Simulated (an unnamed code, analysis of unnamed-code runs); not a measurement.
# Na2WO4 (Fd-3m), O_i hop between interstitial places: barriers by charge state

One jump of O in Na2WO4 (Fd-3m) at several charges. The case: O_i hop between interstitial places.

Program: analysis of the unnamed code runs 0.2.0. Level of theory: migration barriers of one hop by charge state from climbing-image bands, PBEsol; no image-charge correction, which largely cancels along a path. Results are calculated unless marked as measured.

## Step 1: The structure

The cell holds 57 atoms: 16 Na, 8 W and 33 O. Cell: a = 9.109 Å, b = 9.109 Å, c = 9.109 Å, α = 90.0°, β = 90.0°, γ = 90.0°. It derives from Na2WO4 (space group Fd-3m). Nearest the centre at fractional (0.512, 0.512, 0.352): O52 at 1.35 Å, W24 at 1.36 Å, O57 at 1.46 Å, O53 at 1.64 Å, Na16 at 2.53 Å, O31 at 2.64 Å, O26 at 2.64 Å, Na9 at 2.71 Å.

Coordinates:

```xyz
57
Lattice="9.1091 0.0000 0.0000 0.0000 9.1091 0.0000 0.0000 0.0000 9.1091" Properties=species:S:1:pos:R:3 pbc="T T T"
Na    1.1386    3.4159    3.4159
Na    1.1386    7.9705    7.9705
Na    5.6932    3.4159    7.9705
Na    5.6932    7.9705    3.4159
Na    3.4159    1.1386    3.4159
Na    3.4159    5.6932    7.9705
Na    7.9705    1.1386    7.9705
Na    7.9705    5.6932    3.4159
Na    3.4159    3.4159    1.1386
Na    3.4159    7.9705    5.6932
Na    7.9705    3.4159    5.6932
Na    7.9705    7.9705    1.1386
Na    1.1386    1.1386    1.1386
Na    1.1386    5.6932    5.6932
Na    5.6932    1.1386    5.6932
Na    5.6932    5.6932    1.1386
W     2.2773    2.2773    6.8318
W     2.2773    6.8318    2.2773
W     6.8318    2.2773    2.2773
W     6.8318    6.8318    6.8318
W     0.0000    0.0000    4.5546
W     0.0000    4.5546    0.0000
W     4.5546    0.0000    0.0000
W     4.5546    4.5546    4.5546
O     3.3092    1.2453    5.7999
O     3.3092    5.7999    1.2453
O     7.8638    1.2453    1.2453
O     7.8638    5.7999    5.7999
O     1.2453    3.3092    5.7999
O     1.2453    7.8638    1.2453
O     5.7999    3.3092    1.2453
O     5.7999    7.8638    5.7999
O     1.2453    1.2453    7.8638
O     1.2453    5.7999    3.3092
O     5.7999    1.2453    3.3092
O     5.7999    5.7999    7.8638
O     3.3092    3.3092    7.8638
O     3.3092    7.8638    3.3092
O     7.8638    3.3092    3.3092
O     7.8638    7.8638    7.8638
O     3.5226    1.0320    1.0320
O     3.5226    5.5865    5.5865
O     8.0772    1.0320    5.5865
O     8.0772    5.5865    1.0320
O     1.0320    3.5226    1.0320
O     1.0320    8.0772    5.5865
O     5.5865    3.5226    5.5865
O     5.5865    8.0772    1.0320
O     1.0320    1.0320    3.5226
O     1.0320    5.5865    8.0772
O     5.5865    1.0320    8.0772
O     5.5865    5.5865    3.5226
O     3.5226    3.5226    3.5226
O     3.5226    8.0772    8.0772
O     8.0772    3.5226    8.0772
O     8.0772    8.0772    3.5226
O     5.6932    3.6262    3.2056
```

The cell's shortest repeat is 9.1 Å.

## Step 2: The bands

Climbing-image bands with the unnamed code at one point at (¼, ¼, ¼), on 4 threads of Arm Neoverse V2, shared host:

```
charge  moment (μB)  images  iterations              energies along the band (eV)    time
    −2            0       5          16  0.00, 0.11, 0.10, 0.01, 0.11, 0.11, 0.00  17 min
     0            0       5          12  0.00, 0.61, 1.12, 2.07, 1.12, 0.61, 0.00  14 min
```

## Step 3: Barriers and rates

Arrhenius rates with an assumed prefactor of 1e13 per second. Table of hop rate by temperature:

```
temperature (K)  charge -2 (1/s)  charge +0 (1/s)
            200           1.4e10          5.7e-40
            300           1.3e11          1.5e-22
            400           3.8e11          7.6e-14
            600           1.1e12           3.9e-5
            800           1.9e12            0.870
           1000           2.7e12              356
```

## Step 4: Results

* barrier at charge minus 2: 0.11 eV
* barrier at charge 0: 2.07 eV

What this shows: The barrier is lowest at charge −2 (0.11 eV) and highest at 0 (2.07 eV). No image-charge correction is applied. The order of the top as a saddle was not checked for all atoms, so a bent path could be lower. Limits: one k-point off the zone centre stands for the whole zone; spin–orbit coupling, which can matter with heavy atoms, is left out.

[Logs are printed without paths, hosts, clocks, repeated set-up lines and the standing remarks that a program may print on its own settings, such as how far it seeks lower states.]

[Hosts, paths, dates, database ids (printed as entryN), source tags and the programs' standing remarks are cut or masked in the printed files.]
